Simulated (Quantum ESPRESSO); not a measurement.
# Grüneisen parameters and expansion of ZrO2 (Fm-3m), part 4 of 9

Wanted: mode Grüneisen parameters of ZrO2 and a free-energy fit over volumes.

Quantum ESPRESSO 7.5; DFT PBE+D3(BJ), scalar-relativistic, plane waves, GBRV ultrasoft pseudopotentials.

So far. Step 3 (Relaxation): After the last step pw.x solved the final cell once more on a basis chosen for it, which moves the energy without moving the atoms. Step 4 (Self-consistent run): On a basis chosen for the relaxed cell the pressure is -0.011 GPa, small enough for phonons.

The database entry behind the starting cell differs from later determinations by our own check (about 0.5 % short), so it need not match the best structure at ambient conditions.

### Step 5. Ph1.000 field d3hess

The input, d3hess.in:

```
&INPUT
  prefix = 'x'
  outdir = './tmp'
  step   = 0.001
/
```

The run is started by

```console
> d3hess.x -in d3hess.in > d3hess.out
```

Log:

```text
[banner, memory and clock lines left out]
Program d3hess v.7.5

     ./tmp/x.save/

     IMPORTANT: XC functional enforced from input :
     Exchange-correlation= PBE
                           (   1   4   3   4   0   0   0)
     Any further DFT definition will be discarded
     Please, verify this is what you really want

     G-vector sticks info

     Check: negative core charge=   -0.000003

     negative rho (up, down):  6.579E-02 0.000E+00

     Differentiation step:           0.001000000000
     DFT-D3 version:    4
     DFT-D3 threebody: F
     Using a general (and memory consuming) algorithm for any q

 |G(force)| =   1.3249697788214165E-002  supercell gradient
 |G(force)| =   1.0894019764539839E-008  supercell gradient for atoms in the unit cell
 |G(force)| =   1.0894019764539839E-008  unit cell gradient

     Number of images for CN:    8   8   8

     Number of images for VdW:   18  18  18

     DFT-D3 dispersion forces in the unit cell:
     atom    1 type  1   force =     0.00000000    0.00000000    0.00000000
     atom    2 type  2   force =    -0.00000000   -0.00000000   -0.00000000
     atom    3 type  2   force =     0.00000000    0.00000000    0.00000000

     Number of cells replicated along each semiaxis:   18  18  18

     Number of cells used for Hessian allocations:   18  18  18
     Number of cells in the supercell (Hessian):     50653
     Number of atoms in the supercell (Hessian):    151959
     Hessian allocation dimensions:   4102893

     Three body terms in DFT-D3 disabled for Hessian calculation
     Displacement step:    1   1  -1

 |G(force)| =   1.8383119222574334E-002  supercell gradient
 |G(force)| =   1.8792284081866699E-007  supercell gradient for atoms in the unit cell
 |G(force)| =   1.8792284081866699E-007  unit cell gradient
     Displacement step:    1   1   1

 |G(force)| =   1.8383065906221699E-002  supercell gradient
 |G(force)| =   1.8792284081800898E-007  supercell gradient for atoms in the unit cell
 |G(force)| =   1.8792284081800898E-007  unit cell gradient
 |H(unit cell)| =   3.7584568163667583E-007
     Displacement step:    1   2  -1

 |G(force)| =   1.8383119222574365E-002  supercell gradient
 |G(force)| =   1.8792284081791768E-007  supercell gradient for atoms in the unit cell
 |G(force)| =   1.8792284081791768E-007  unit cell gradient
     Displacement step:    1   2   1

 |G(force)| =   1.8383065906221574E-002  supercell gradient
 |G(force)| =   1.8792284081727632E-007  supercell gradient for atoms in the unit cell
 |G(force)| =   1.8792284081727632E-007  unit cell gradient
 |H(unit cell)| =   3.7584568163519395E-007
     Displacement step:    1   3  -1

 |G(force)| =   1.8383119222574379E-002  supercell gradient
 |G(force)| =   1.8792284081851129E-007  supercell gradient for atoms in the unit cell
 |G(force)| =   1.8792284081851129E-007  unit cell gradient
     Displacement step:    1   3   1

 |G(force)| =   1.8383065906221605E-002  supercell gradient
 |G(force)| =   1.8792284081776527E-007  supercell gradient for atoms in the unit cell
 |G(force)| =   1.8792284081776527E-007  unit cell gradient
 |H(unit cell)| =   3.7584568163627651E-007
     Displacement step:    2   1  -1

 |G(force)| =   1.3249833705972488E-002  supercell gradient
 |G(force)| =   7.6750290354323387E-008  supercell gradient for atoms in the unit cell
 |G(force)| =   7.6750290354323387E-008  unit cell gradient
     Displacement step:    2   1   1

 |G(force)| =   1.3249782134833632E-002  supercell gradient
 |G(force)| =   6.2235794648959212E-008  supercell gradient for atoms in the unit cell
 |G(force)| =   6.2235794648959212E-008  unit cell gradient
 |H(unit cell)| =   1.3172351127288307E-007
     Displacement step:    2   2  -1

 |G(force)| =   1.3249833705972594E-002  supercell gradient
 |G(force)| =   7.6750290355662096E-008  supercell gradient for atoms in the unit cell
 |G(force)| =   7.6750290355662096E-008  unit cell gradient
     Displacement step:    2   2   1

 |G(force)| =   1.3249782134833622E-002  supercell gradient
 |G(force)| =   6.2235794649216339E-008  supercell gradient for atoms in the unit cell
 |G(force)| =   6.2235794649216339E-008  unit cell gradient
 |H(unit cell)| =   1.3172351127237157E-007
     Displacement step:    2   3  -1

 |G(force)| =   1.3249833705972739E-002  supercell gradient
 |G(force)| =   7.6750290355569452E-008  supercell gradient for atoms in the unit cell
 |G(force)| =   7.6750290355569452E-008  unit cell gradient
     Displacement step:    2   3   1

 |G(force)| =   1.3249782134833566E-002  supercell gradient
 |G(force)| =   6.2235794647819013E-008  supercell gradient for atoms in the unit cell
 |G(force)| =   6.2235794647819013E-008  unit cell gradient
 |H(unit cell)| =   1.3172351127233991E-007
     Displacement step:    3   1  -1

 |G(force)| =   1.3197973810933654E-002  supercell gradient
 |G(force)| =   6.2235794647730776E-008  supercell gradient for atoms in the unit cell
 |G(force)| =   6.2235794647730776E-008  unit cell gradient
     Displacement step:    3   1   1

 |G(force)| =   1.3197830621934982E-002  supercell gradient
 |G(force)| =   7.6750290355672816E-008  supercell gradient for atoms in the unit cell
 |G(force)| =   7.6750290355672816E-008  unit cell gradient
 |H(unit cell)| =   1.3172351127428951E-007
     Displacement step:    3   2  -1

 |G(force)| =   1.3197973810933744E-002  supercell gradient
 |G(force)| =   6.2235794651541895E-008  supercell gradient for atoms in the unit cell
 |G(force)| =   6.2235794651541895E-008  unit cell gradient
     Displacement step:    3   2   1

 |G(force)| =   1.3197830621935119E-002  supercell gradient
 |G(force)| =   7.6750290357562229E-008  supercell gradient for atoms in the unit cell
 |G(force)| =   7.6750290357562229E-008  unit cell gradient
 |H(unit cell)| =   1.3172351127449484E-007
     Displacement step:    3   3  -1

 |G(force)| =   1.3197973810933765E-002  supercell gradient
 |G(force)| =   6.2235794649579267E-008  supercell gradient for atoms in the unit cell
 |G(force)| =   6.2235794649579267E-008  unit cell gradient
     Displacement step:    3   3   1

 |G(force)| =   1.3197830621935400E-002  supercell gradient
 |G(force)| =   7.6750290355028740E-008  supercell gradient for atoms in the unit cell
 |G(force)| =   7.6750290355028740E-008  unit cell gradient
 |H(unit cell)| =   1.3172351127247668E-007

     Writing Hessian on file: ./tmp/x.hess

Note: The following floating-point exceptions are signalling: IEEE_UNDERFLOW_FLAG
```

Wall time 2.8 s (1 thread of Arm Neoverse V2, shared host).

### Step 6. Zone-centre response

In a polar crystal the Born charges and ε∞ give the long-range dipole term that a finite supercell misses. They are those of this k-mesh and were not tested on a denser one; where the gap is small they converge slowly, and the LO modes with them.

The input, ph.in:

```
phonons
&INPUTPH
  prefix = 'x'
  outdir = './tmp'
  fildyn = 'x.dyn'
  tr2_ph = 1.0d-18
  epsil  = .true.
/
0.000000000 0.000000000 0.000000000
```

The input, scf.in:

```
&CONTROL
  calculation = 'scf'
  prefix      = 'x'
  outdir      = './tmp'
  pseudo_dir  = './pseudo'
  tprnfor     = .true.
  tstress     = .true.
/
&SYSTEM
  ibrav           = 0
  nat             = 3
  ntyp            = 2
  ecutwfc         = 45.0
  ecutrho         = 270.0
  occupations     = 'fixed'
  nbnd            = 14
  vdw_corr        = 'grimme-d3'
  dftd3_version   = 4
  dftd3_threebody = .false.
/
&ELECTRONS
  conv_thr         = 1.0d-12
  mixing_beta      = 0.7
  electron_maxstep = 100
/
ATOMIC_SPECIES
 Zr     91.2240  Zr.upf
 O      15.9990  O.upf
CELL_PARAMETERS angstrom
     0.000000000    2.544043411    2.544043411
     2.544043411    0.000000000    2.544043411
     2.544043411    2.544043411    0.000000000
ATOMIC_POSITIONS crystal
 Zr     0.000000000   0.000000000   0.000000000
 O      0.250000000   0.250000000   0.250000000
 O      0.750000000   0.750000000   0.750000000
K_POINTS automatic
 8 8 8 0 0 0
```

The run is started by

```console
> OMP_NUM_THREADS=1 mpirun -n 8 ph.x -nk 8 -in ph.in > ph.out
```

Log:

```text
[banner, memory and clock lines left out]
Program PHONON v.7.5

     ./tmp/x.save/

     IMPORTANT: XC functional enforced from input :
     Exchange-correlation= PBE
                           (   1   4   3   4   0   0   0)
     Any further DFT definition will be discarded
     Please, verify this is what you really want

     G-vector sticks info

     Check: negative core charge=   -0.000003

     negative rho (up, down):  6.579E-02 0.000E+00
     Reading collected, re-writing distributed wavefunctions in ./tmp/

     Number and degeneracy of irreps per q-point
       N         xq(1)         xq(2)         xq(3)   N irreps
       1   0.000000000   0.000000000   0.000000000       3
        3   3   3

     Calculation of q =    0.0000000   0.0000000   0.0000000

     phonons

     bravais-lattice index     =            0
     lattice parameter (alat)  =       6.7989  a.u.
     unit-cell volume          =     222.2287 (a.u.)^3
     number of atoms/cell      =            3
     number of atomic types    =            2
     kinetic-energy cut-off    =      45.0000  Ry
     charge density cut-off    =     270.0000  Ry
     convergence threshold     =      1.0E-18
     beta                      =       0.7000
     number of iterations used =            4
     Exchange-correlation= PBE
                           (   1   4   3   4   0   0   0)

     celldm(1)=    6.79890  celldm(2)=    0.00000  celldm(3)=    0.00000
     celldm(4)=    0.00000  celldm(5)=    0.00000  celldm(6)=    0.00000

     crystal axes: (cart. coord. in units of alat)
               a(1) = (  0.0000  0.7071  0.7071 )
               a(2) = (  0.7071  0.0000  0.7071 )
               a(3) = (  0.7071  0.7071  0.0000 )

     reciprocal axes: (cart. coord. in units 2 pi/alat)
               b(1) = ( -0.7071  0.7071  0.7071 )
               b(2) = (  0.7071 -0.7071  0.7071 )
               b(3) = (  0.7071  0.7071 -0.7071 )

     Atoms inside the unit cell:

     Cartesian axes

     site n.  atom      mass           positions (alat units)
        1  Zr     91.2240   tau(    1) = (    0.00000    0.00000    0.00000  )
        2  O      15.9990   tau(    2) = (    0.35355    0.35355    0.35355  )
        3  O      15.9990   tau(    3) = (    1.06066    1.06066    1.06066  )

     Computing dynamical matrix for
                    q = (   0.0000000   0.0000000   0.0000000 )

     49 Sym.Ops. (with q -> -q+G )

     G cutoff =  316.1410  (  16625 G-vectors)     FFT grid: ( 36, 36, 36)
     G cutoff =  210.7607  (   9185 G-vectors)  smooth grid: ( 30, 30, 30)
     number of k points=    29
                       cart. coord. in units 2pi/alat
        k(    1) = (   0.0000000   0.0000000   0.0000000), wk =   0.0039062
        k(    2) = (   0.0883883   0.0883883  -0.0883883), wk =   0.0312500
        k(    3) = (   0.1767767   0.1767767  -0.1767767), wk =   0.0312500
        k(    4) = (   0.2651650   0.2651650  -0.2651650), wk =   0.0312500
        k(    5) = (  -0.3535534  -0.3535534   0.3535534), wk =   0.0156250
        k(    6) = (   0.1767767   0.0000000   0.0000000), wk =   0.0234375
        k(    7) = (   0.2651650   0.0883883  -0.0883883), wk =   0.0937500
        k(    8) = (   0.3535534   0.1767767  -0.1767767), wk =   0.0937500
        k(    9) = (  -0.2651650  -0.4419417   0.4419417), wk =   0.0937500
        k(   10) = (  -0.1767767  -0.3535534   0.3535534), wk =   0.0937500
        k(   11) = (  -0.0883883  -0.2651650   0.2651650), wk =   0.0937500
        k(   12) = (   0.0000000  -0.1767767   0.1767767), wk =   0.0468750
        k(   13) = (   0.3535534   0.0000000   0.0000000), wk =   0.0234375
        k(   14) = (   0.4419417   0.0883883  -0.0883883), wk =   0.0937500
        k(   15) = (  -0.1767767  -0.5303301   0.5303301), wk =   0.0937500
        k(   16) = (  -0.0883883  -0.4419417   0.4419417), wk =   0.0937500
[...]
k(   22) = (   0.3535534   0.1767767   0.0000000), wk =   0.0937500
        k(   23) = (  -0.2651650  -0.4419417   0.6187184), wk =   0.1875000
        k(   24) = (  -0.1767767  -0.3535534   0.5303301), wk =   0.0937500
        k(   25) = (  -0.1767767  -0.5303301   0.7071068), wk =   0.0937500
        k(   26) = (  -0.0883883  -0.4419417   0.6187184), wk =   0.1875000
        k(   27) = (   0.0000000  -0.3535534   0.5303301), wk =   0.0937500
        k(   28) = (  -0.7071068   0.1767767  -0.0000000), wk =   0.0468750
        k(   29) = (  -0.7071068   0.3535534   0.0000000), wk =   0.0234375

     PseudoPot. # 1 for Zr read from file:
     ./pseudo/Zr.upf
     Pseudo is Ultrasoft + core correction, Zval = 12.0
     Using radial grid of  887 points,  6 beta functions with:
                l(1) =   0
                l(2) =   0
                l(3) =   1
                l(4) =   1
                l(5) =   2
                l(6) =   2
     Q(r) pseudized with  6 coefficients,  rinner =    1.200   1.200   1.200
                                                       1.200   1.200

     PseudoPot. # 2 for O  read from file:
     ./pseudo/O.upf
     Pseudo is Ultrasoft + core correction, Zval =  6.0
     Using radial grid of  737 points,  5 beta functions with:
                l(1) =   0
                l(2) =   0
                l(3) =   1
                l(4) =   1
                l(5) =   2
     Q(r) pseudized with  8 coefficients,  rinner =    0.900   0.900   0.900
                                                       0.900   0.900

     Mode symmetry, O_h (m-3m)  point group:

     Electric field:
     Dielectric constant
     Born effective charges as d Force / d E

     Atomic displacements:
     There are    3 irreducible representations

     Representation     1      3 modes -  To be done

     Representation     2      3 modes -  To be done

     Representation     3      3 modes -  To be done

     Alpha used in Ewald sum =   2.6000

     Reading Grimme-D3 Hessian from file: ./tmp/x.hess

     Number of cells replicated along each semiaxis:   18  18  18
     Number of cells in the supercell:     50653
     Number of atoms in the supercell:    151959
     Hessian allocation dimension:   4102893

     Grimme-D3 Hessian read

     Computing dynamical matrix for q:     0.000000    0.000000    0.000000

     Writing Hessian on file dynamical.false.dat

     Dynamical matrix computed

     negative rho (up, down):  6.579E-02 0.000E+00

     Electric Fields Calculation

      thresh= 1.000E-02 alpha_mix =  0.700 |ddv_scf|^2 =  4.452E-08

      thresh= 2.110E-05 alpha_mix =  0.700 |ddv_scf|^2 =  2.344E-09

      thresh= 4.841E-06 alpha_mix =  0.700 |ddv_scf|^2 =  2.588E-10

      thresh= 1.609E-06 alpha_mix =  0.700 |ddv_scf|^2 =  9.338E-12

      thresh= 3.056E-07 alpha_mix =  0.700 |ddv_scf|^2 =  1.080E-13

      thresh= 3.287E-08 alpha_mix =  0.700 |ddv_scf|^2 =  7.121E-16

      thresh= 2.668E-09 alpha_mix =  0.700 |ddv_scf|^2 =  7.353E-17

      thresh= 8.575E-10 alpha_mix =  0.700 |ddv_scf|^2 =  2.812E-19

     End of electric fields calculation

          Dielectric constant in cartesian axis

          (       5.782486825      -0.000000000      -0.000000000 )
          (      -0.000000000       5.782486825       0.000000000 )
          (       0.000000000       0.000000000       5.782486825 )

          Effective charges (d Force / dE) in cartesian axis without acoustic sum rule applied (asr)

           atom    1  Zr    Mean Z*:        5.75543
      Ex  (        5.75543       -0.00000        0.00000 )
      Ey  (       -0.00000        5.75543       -0.00000 )
      Ez  (       -0.00000       -0.00000        5.75543 )
           atom    2  O     Mean Z*:       -2.87958
      Ex  (       -2.87958       -0.00000       -0.00000 )
      Ey  (       -0.00000       -2.87958        0.00000 )
      Ez  (       -0.00000        0.00000       -2.87958 )
           atom    3  O     Mean Z*:       -2.87958
      Ex  (       -2.87958        0.00000       -0.00000 )
      Ey  (       -0.00000       -2.87958       -0.00000 )
      Ez  (       -0.00000       -0.00000       -2.87958 )

          Effective charges Sum: Mean:       -0.00372
             -0.00372       -0.00000       -0.00000
             -0.00000       -0.00372       -0.00000
             -0.00000       -0.00000       -0.00372

          Effective charges (d Force / dE) in cartesian axis with asr applied:
           atom    1  Zr    Mean Z*:        5.75667
      E*x (        5.75667       -0.00000        0.00000 )
      E*y (       -0.00000        5.75667       -0.00000 )
      E*z (        0.00000       -0.00000        5.75667 )
           atom    2  O     Mean Z*:       -2.87834
      E*x (       -2.87834       -0.00000       -0.00000 )
      E*y (        0.00000       -2.87834        0.00000 )
      E*z (       -0.00000        0.00000       -2.87834 )
           atom    3  O     Mean Z*:       -2.87834
      E*x (       -2.87834        0.00000        0.00000 )
      E*y (        0.00000       -2.87834       -0.00000 )
      E*z (        0.00000       -0.00000       -2.87834 )

     Representation #   1 modes #   1   2   3

     Self-consistent Calculation

      thresh= 1.000E-02 alpha_mix =  0.700 |ddv_scf|^2 =  1.415E-06

      thresh= 1.189E-04 alpha_mix =  0.700 |ddv_scf|^2 =  3.457E-08

      thresh= 1.859E-05 alpha_mix =  0.700 |ddv_scf|^2 =  2.369E-11

      thresh= 4.867E-07 alpha_mix =  0.700 |ddv_scf|^2 =  7.272E-13

      thresh= 8.527E-08 alpha_mix =  0.700 |ddv_scf|^2 =  1.809E-15

      thresh= 4.253E-09 alpha_mix =  0.700 |ddv_scf|^2 =  8.781E-17

      thresh= 9.371E-10 alpha_mix =  0.700 |ddv_scf|^2 =  3.715E-19

     End of self-consistent calculation

     Convergence has been achieved

     Representation #   2 modes #   4   5   6

     Self-consistent Calculation

      thresh= 1.000E-02 alpha_mix =  0.700 |ddv_scf|^2 =  6.495E-07

[...]
End of self-consistent calculation

     Convergence has been achieved

     Representation #   3 modes #   7   8   9

     Self-consistent Calculation

      thresh= 1.000E-02 alpha_mix =  0.700 |ddv_scf|^2 =  1.450E-06

      thresh= 1.204E-04 alpha_mix =  0.700 |ddv_scf|^2 =  8.763E-08

      thresh= 2.960E-05 alpha_mix =  0.700 |ddv_scf|^2 =  6.821E-10

      thresh= 2.612E-06 alpha_mix =  0.700 |ddv_scf|^2 =  2.952E-12

      thresh= 1.718E-07 alpha_mix =  0.700 |ddv_scf|^2 =  5.023E-14

      thresh= 2.241E-08 alpha_mix =  0.700 |ddv_scf|^2 =  1.371E-15

      thresh= 3.702E-09 alpha_mix =  0.700 |ddv_scf|^2 =  1.175E-17

      thresh= 3.428E-10 alpha_mix =  0.700 |ddv_scf|^2 =  6.135E-19

     End of self-consistent calculation

     Convergence has been achieved

     Number of q in the star =    1
     List of q in the star:
          1   0.000000000   0.000000000   0.000000000

          Dielectric constant in cartesian axis

          (       5.782486825      -0.000000000      -0.000000000 )
          (      -0.000000000       5.782486825       0.000000000 )
          (       0.000000000       0.000000000       5.782486825 )

          Effective charges (d Force / dE) in cartesian axis without acoustic sum rule applied (asr)

           atom    1  Zr    Mean Z*:        5.75543
      Ex  (        5.75543       -0.00000        0.00000 )
      Ey  (       -0.00000        5.75543       -0.00000 )
      Ez  (       -0.00000       -0.00000        5.75543 )
           atom    2  O     Mean Z*:       -2.87958
      Ex  (       -2.87958       -0.00000       -0.00000 )
      Ey  (       -0.00000       -2.87958        0.00000 )
      Ez  (       -0.00000        0.00000       -2.87958 )
           atom    3  O     Mean Z*:       -2.87958
      Ex  (       -2.87958        0.00000       -0.00000 )
      Ey  (       -0.00000       -2.87958       -0.00000 )
      Ez  (       -0.00000       -0.00000       -2.87958 )

          Effective charges Sum: Mean:       -0.00372
             -0.00372       -0.00000       -0.00000
             -0.00000       -0.00372       -0.00000
             -0.00000       -0.00000       -0.00372

          Effective charges (d Force / dE) in cartesian axis with asr applied:
           atom    1  Zr    Mean Z*:        5.75667
      E*x (        5.75667       -0.00000        0.00000 )
      E*y (       -0.00000        5.75667       -0.00000 )
      E*z (        0.00000       -0.00000        5.75667 )
           atom    2  O     Mean Z*:       -2.87834
      E*x (       -2.87834       -0.00000       -0.00000 )
      E*y (        0.00000       -2.87834        0.00000 )
      E*z (       -0.00000        0.00000       -2.87834 )
           atom    3  O     Mean Z*:       -2.87834
      E*x (       -2.87834        0.00000        0.00000 )
      E*y (        0.00000       -2.87834       -0.00000 )
      E*z (        0.00000       -0.00000       -2.87834 )

     Diagonalizing the dynamical matrix

     q = (    0.000000000   0.000000000   0.000000000 )

 **************************************************************************
     freq (    1) =      -0.067911 [THz] =      -2.265280 [cm-1]
     freq (    2) =      -0.067911 [THz] =      -2.265280 [cm-1]
     freq (    3) =      -0.067911 [THz] =      -2.265280 [cm-1]
     freq (    4) =       7.124092 [THz] =     237.634141 [cm-1]
     freq (    5) =       7.124092 [THz] =     237.634141 [cm-1]
     freq (    6) =       7.124092 [THz] =     237.634141 [cm-1]
     freq (    7) =      16.893680 [THz] =     563.512516 [cm-1]
     freq (    8) =      16.893680 [THz] =     563.512516 [cm-1]
     freq (    9) =      16.893680 [THz] =     563.512516 [cm-1]
 **************************************************************************

     Mode symmetry, O_h (m-3m)  point group:

     freq (   1-   3) =         -2.3  [cm-1]   --> T_1u G_15  G_4- I
     freq (   4-   6) =        237.6  [cm-1]   --> T_1u G_15  G_4- I
     freq (   7-   9) =        563.5  [cm-1]   --> T_2g G_25' G_5+ R
```

Wall time 46 s (8 MPI ranks); 6.1 min of CPU time.

ε∞:

```
5.78 0.00 0.00
0.00 5.78 0.00
0.00 0.00 5.78
```

(Part 4 of 9 ends here.)

[Logs are printed without paths, hosts, clocks, repeated set-up lines and the standing remarks that a program may print on its own settings, such as how far it seeks lower states.]

[Hosts, paths, dates, database ids (printed as entryN), source tags and the programs' standing remarks are cut or masked in the printed files.]

[A step with changed settings may run another functional than the one named; its input shows which.]

[Of the runs on displaced cells, only some may be shown.]
